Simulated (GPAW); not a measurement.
# A GW chain in GPAW: Na2S (Fm-3m)

Aim: the G0W0 gap of Na2S (Fm-3m) on PBE, step by step.

Calculated with GPAW 26.7.0; PBE and many-body steps on it, plane waves.

Report form: the programs' logs are mostly left out.

The database entry behind the starting cell differs from later determinations by our own check (about 0.15 % long), so it need not match the best structure at ambient conditions.

## (1) Set-up

The structure is cubic, space group Fm-3m (No. 225). Conventional cell: a = 6.547 Å, b = 6.547 Å, c = 6.547 Å, α = 90.00°, β = 90.00°, γ = 90.00°. Nearest to Na lie 4 S at 2.83 Å. Nearest to S lie 8 Na at 2.83 Å. Farther neighbours and most contacts between anions are not listed.

The cell and positions come from the Crystallography Open Database and are kept as given unless a step says otherwise.

## (2) Ground state

This step: GPAW 26.7.0; DFT, PBE, plane waves, PAW.

The ground-state density comes first.

Contents of run.py:

```python
import json
import numpy as np
from gpaw.mpi import world
from ase import Atoms
from gpaw import GPAW, PW, FermiDirac

atoms = Atoms(['Na', 'Na', 'S'],
    cell=[[0.0000000000, 3.2735000000, 3.2735000000],
      [3.2735000000, 0.0000000000, 3.2735000000],
      [3.2735000000, 3.2735000000, 0.0000000000]],
    scaled_positions=[[0.2500000000, 0.2500000000, 0.2500000000],
      [0.7500000000, 0.7500000000, 0.7500000000],
      [0.0000000000, 0.0000000000, 0.0000000000]],
    pbc=(True, True, True))
calc = GPAW(mode=PW(450),
    xc='PBE',
    kpts={'size': (6, 6, 6), 'gamma': True},
    occupations=FermiDirac(0.001),
    nbands=-7,
    convergence={'density': 1e-6, 'bands': -3},
    maxiter=100,
    txt='gs.txt')
atoms.calc = calc
res = {'energy': atoms.get_potential_energy()}
kpts = calc.get_ibz_k_points()
res['kpts'] = kpts
res['eigenvalues'] = [calc.get_eigenvalues(kpt=k) for k in range(len(kpts))]
res['n_electrons'] = calc.get_number_of_electrons()
calc.write('gs.gpw')

if world.rank == 0:
    with open('result.json', 'w') as f:
        json.dump(res, f, default=lambda x: x.tolist())
```

On the command line:

```
$ mpirun -n 4 gpaw python run.py
```

Wall time 7.6 s (4 MPI ranks of Arm Neoverse V1, shared host); peak memory 0.64 GiB.

Numbers from this step:

- total energy: -9.988 eV
- gap: 2.490 eV
- k of the valence top: 0, 0, 0
- k of the conduction bottom: 0, 0, 0
- least direct gap: 2.490 eV

The gap is direct, at Γ.

## (3) Bands along the symmetry lines

The cheap functional maps the bands first; the places of the edges decide which points the dearer methods must see.

Contents of run.py:

```python
import json
import numpy as np
from gpaw.mpi import world
from gpaw import GPAW

path = [[0.000000, 0.000000, 0.000000],
    [0.062500, 0.000000, 0.062500],
    [0.125000, 0.000000, 0.125000],
    [0.187500, 0.000000, 0.187500],
    [0.250000, 0.000000, 0.250000],
    [0.312500, 0.000000, 0.312500],
    [0.375000, 0.000000, 0.375000],
    [0.437500, 0.000000, 0.437500],
    [0.500000, 0.000000, 0.500000],
    [0.515625, 0.031250, 0.515625],
    [0.531250, 0.062500, 0.531250],
    [0.546875, 0.093750, 0.546875],
    [0.562500, 0.125000, 0.562500],
    [0.578125, 0.156250, 0.578125],
    [0.593750, 0.187500, 0.593750],
    [0.609375, 0.218750, 0.609375],
    [0.625000, 0.250000, 0.625000],
    [0.375000, 0.375000, 0.750000],
    [0.328125, 0.328125, 0.656250],
    [0.281250, 0.281250, 0.562500],
    [0.234375, 0.234375, 0.468750],
    [0.187500, 0.187500, 0.375000],
    [0.140625, 0.140625, 0.281250],
    [0.093750, 0.093750, 0.187500],
    [0.046875, 0.046875, 0.093750],
    [0.000000, 0.000000, 0.000000],
    [0.062500, 0.062500, 0.062500],
    [0.125000, 0.125000, 0.125000],
    [0.187500, 0.187500, 0.187500],
    [0.250000, 0.250000, 0.250000],
    [0.312500, 0.312500, 0.312500],
    [0.375000, 0.375000, 0.375000],
    [0.437500, 0.437500, 0.437500],
    [0.500000, 0.500000, 0.500000],
    [0.500000, 0.468750, 0.531250],
    [0.500000, 0.437500, 0.562500],
    [0.500000, 0.406250, 0.593750],
    [0.500000, 0.375000, 0.625000],
    [0.500000, 0.343750, 0.656250],
    [0.500000, 0.312500, 0.687500],
    [0.500000, 0.281250, 0.718750],
    [0.500000, 0.250000, 0.750000],
    [0.500000, 0.218750, 0.718750],
    [0.500000, 0.187500, 0.687500],
    [0.500000, 0.156250, 0.656250],
    [0.500000, 0.125000, 0.625000],
    [0.500000, 0.093750, 0.593750],
    [0.500000, 0.062500, 0.562500],
    [0.500000, 0.031250, 0.531250],
    [0.500000, 0.000000, 0.500000]]
calc = GPAW('gs.gpw').fixed_density(kpts=path,
    symmetry='off',
    nbands=20,
    convergence={'bands': 16},
    txt='bands.txt')
res = {}
kpts = calc.get_ibz_k_points()
res['kpts'] = kpts
res['eigenvalues'] = [calc.get_eigenvalues(kpt=k) for k in range(len(kpts))]
res['n_electrons'] = calc.get_number_of_electrons()

if world.rank == 0:
    with open('result.json', 'w') as f:
        json.dump(res, f, default=lambda x: x.tolist())
```

On the command line:

```
$ mpirun -n 4 gpaw python run.py
```

Run time: 12 s. Hardware: 4 MPI ranks; peak memory 0.69 GiB; 43 s of CPU time.

Numbers from this step:

- gap: 2.490 eV
- k of the valence top: 0, 0, 0
- k of the conduction bottom: 0, 0, 0
- least direct gap: 2.490 eV

The gap is 2.490 eV, as in the run before at this level.

Electronic bands along the path, in eV, zero at the top of the highest filled band:

| point | band 7 | band 8 | band 9 | band 10 | band 11 | band 12 | band 13 | band 14 |
| --- | --- | --- | --- | --- | --- | --- | --- | --- |
| Γ | -10.14 | 0.00 | 0.00 | 0.00 | 2.49 | 7.73 | 7.73 | 7.73 |
| halfway | -9.98 | -0.97 | -0.24 | -0.24 | 4.07 | 6.72 | 7.05 | 8.50 |
| X | -9.82 | -1.46 | -0.45 | -0.45 | 3.85 | 6.00 | 8.45 | 9.77 |
| halfway | -9.82 | -1.40 | -0.60 | -0.42 | 4.06 | 6.17 | 8.27 | 9.29 |
| U | -9.82 | -1.22 | -0.92 | -0.35 | 4.55 | 6.41 | 7.85 | 8.61 |
| jump to K | -9.82 | -1.22 | -0.92 | -0.35 | 4.55 | 6.41 | 7.85 | 8.61 |
| halfway | -9.97 | -1.08 | -0.38 | -0.06 | 4.38 | 6.81 | 7.11 | 7.81 |
| Γ | -10.14 | 0.00 | 0.00 | 0.00 | 2.49 | 7.73 | 7.73 | 7.73 |
| halfway | -10.02 | -0.99 | -0.07 | -0.07 | 3.84 | 7.04 | 7.65 | 7.65 |
| L | -9.89 | -1.63 | -0.13 | -0.13 | 4.79 | 6.45 | 7.14 | 7.14 |
| halfway | -9.85 | -1.40 | -0.62 | -0.27 | 5.38 | 5.72 | 7.41 | 7.80 |
| W | -9.81 | -1.01 | -1.01 | -0.57 | 4.82 | 7.21 | 7.21 | 7.28 |
| halfway | -9.81 | -1.34 | -0.63 | -0.52 | 4.25 | 6.36 | 8.08 | 8.36 |
| X | -9.82 | -1.46 | -0.45 | -0.45 | 3.85 | 6.00 | 8.45 | 9.77 |

## (4) Empty states on the mesh, 4×4×4 mesh, 123 bands

The sums over transitions need many empty states on a uniform mesh; this step solves for them.

Contents of run.py:

```python
import json
import numpy as np
from gpaw.mpi import world
from gpaw import GPAW

calc = GPAW('gs.gpw').fixed_density(kpts={'size': (4, 4, 4), 'gamma': True},
    parallel={'domain': 1, 'band': 1},
    txt='nscf.txt')
calc.diagonalize_full_hamiltonian(nbands=123)
calc.write('full.gpw', mode='all')
res = {}
kpts = calc.get_ibz_k_points()
res['kpts'] = kpts
res['eigenvalues'] = [calc.get_eigenvalues(kpt=k) for k in range(len(kpts))]
res['n_electrons'] = calc.get_number_of_electrons()

if world.rank == 0:
    with open('result.json', 'w') as f:
        json.dump(res, f, default=lambda x: x.tolist())
```

On the command line:

```
$ mpirun -n 4 gpaw python run.py
```

Elapsed: 21 s, on 4 MPI ranks; peak memory 1.4 GiB; 78 s of CPU time.

This step gave:

* gap: 2.490 eV
* k of the valence top: 0, 0, 0
* k of the conduction bottom: 0, 0, 0
* least direct gap: 2.490 eV
* k points computed: 8
* lowest point of the top converged band, above the valence top: 73.5549 eV

On this mesh the gap is 2.490 eV.

## (5) Screening and self-energy, 4×4×4 mesh, 113 bands, screening to 80 eV

Now the one-shot GW correction: screening in the RPA, then the self-energy of the levels asked for.

This step: G0W0 on PBE, plane waves, PAW.

Contents of run.py:

```python
import json
import numpy as np
from gpaw.mpi import world
from gpaw.response.g0w0 import G0W0

gw = G0W0('full.gpw',
    filename='gw',
    kpts=[0],
    bands=(8, 12),
    ecut=80,
    nbands=113,
    integrate_gamma='WS',
    ppa=True)
gw.calculate()
res = {mode: {k: v for k, v in r.items() if k != 'sigma_eskwn'}
       for mode, r in gw.all_results.items()}

if world.rank == 0:
    with open('result.json', 'w') as f:
        json.dump(res, f, default=lambda x: x.tolist())
```

On the command line:

```
$ mpirun -n 4 gpaw python run.py
```

Wall time 35 s (4 MPI ranks); peak memory 1.1 GiB.

This step gave:

```
G0W0 gap on the points computed              : 4.019 eV
least direct G0W0 gap on the computed points : 4.019 eV
Z at the valence top                         : 0.7776
Z at the conduction bottom                   : 0.8335
starting gap on the mesh                     : 2.490 eV
k of the valence top                         : 0, 0, 0
k of the conduction bottom                   : 0, 0, 0
```

The gap on the mesh goes from 2.49 eV to 4.02 eV, a correction of +1.53 eV.

Limits: finite bands, cutoff and mesh. v1 is the top filled band, c1 the lowest empty one. Levels before and after the correction, in eV, zero at the valence-band top of each column:

|  | conduction bottom | valence top |
| --- | --- | --- |
| Kohn-Sham | 2.49 | 0.00 |
| G0W0 | 4.02 | 0.00 |

|  | level | energy (eV) |
| --- | --- | --- |
| Kohn-Sham | Γ v2-v1 | 0.000 |
| Kohn-Sham | Γ c1 | 2.490 |
| Kohn-Sham | Γ c2 | 7.726 |
| G0W0 | Γ v2-v1 | 0.000 |
| G0W0 | Γ c1 | 4.019 |
| G0W0 | Γ c2 | 9.709 |

## (6) Where the time went

Times are wall times on 4 MPI ranks of Arm Neoverse V1, shared host, good to a factor of about two.

| step | time | share | memory (GiB) |
| --- | --- | --- | --- |
| ground state | 7.6 s | 10 % | 0.64 |
| bands along the symmetry lines | 12 s | 16 % | 0.69 |
| empty states on the mesh | 21 s | 28 % | 1.4 |
| screening and self-energy | 35 s | 46 % | 1.1 |

## (7) Outcome

| Quantity | Value |
| --- | --- |
| PBE gap | 2.49 eV, direct |
| G0W0 gap on the mesh | 4.02 eV |
| GW settings | 4×4×4 mesh, 113 bands, screening to 80 eV, Godby-Needs plasmon pole |
| known limits | not at the basis limit |

**Reading.** G0W0 moves the gap on the mesh from 2.49 eV to 4.02 eV (+1.53 eV), with Z of 0.78 and 0.83 at the edges. Only 1 of the mesh's irreducible points was corrected, so a valley elsewhere could overtake. The dearest step here is «screening and self-energy». Bands and cutoff are finite, so the gap is not at the basis limit. The miss can reach some tenths of an eV and take either sign; the mesh is an error of its own. These stock PAW sets were not made for GW. In the G0W0 run levels were corrected at 1 k point alone, so a gap called «on the mesh» is the least over those, and an edge elsewhere would be missed.

[Paths, hosts, dates, memory and timing lines, banners, echoed tables and standing remarks are left out of the program output.]

[Logs are printed without paths, hosts, clocks, repeated set-up lines and the standing remarks that a program may print on its own settings, such as how far it seeks lower states.]

[Runs of the session that timed out or met a known fault of the program may be left out.]

[Hosts, paths, dates, database ids (printed as entryN), source tags and the programs' standing remarks are cut or masked in the printed files.]
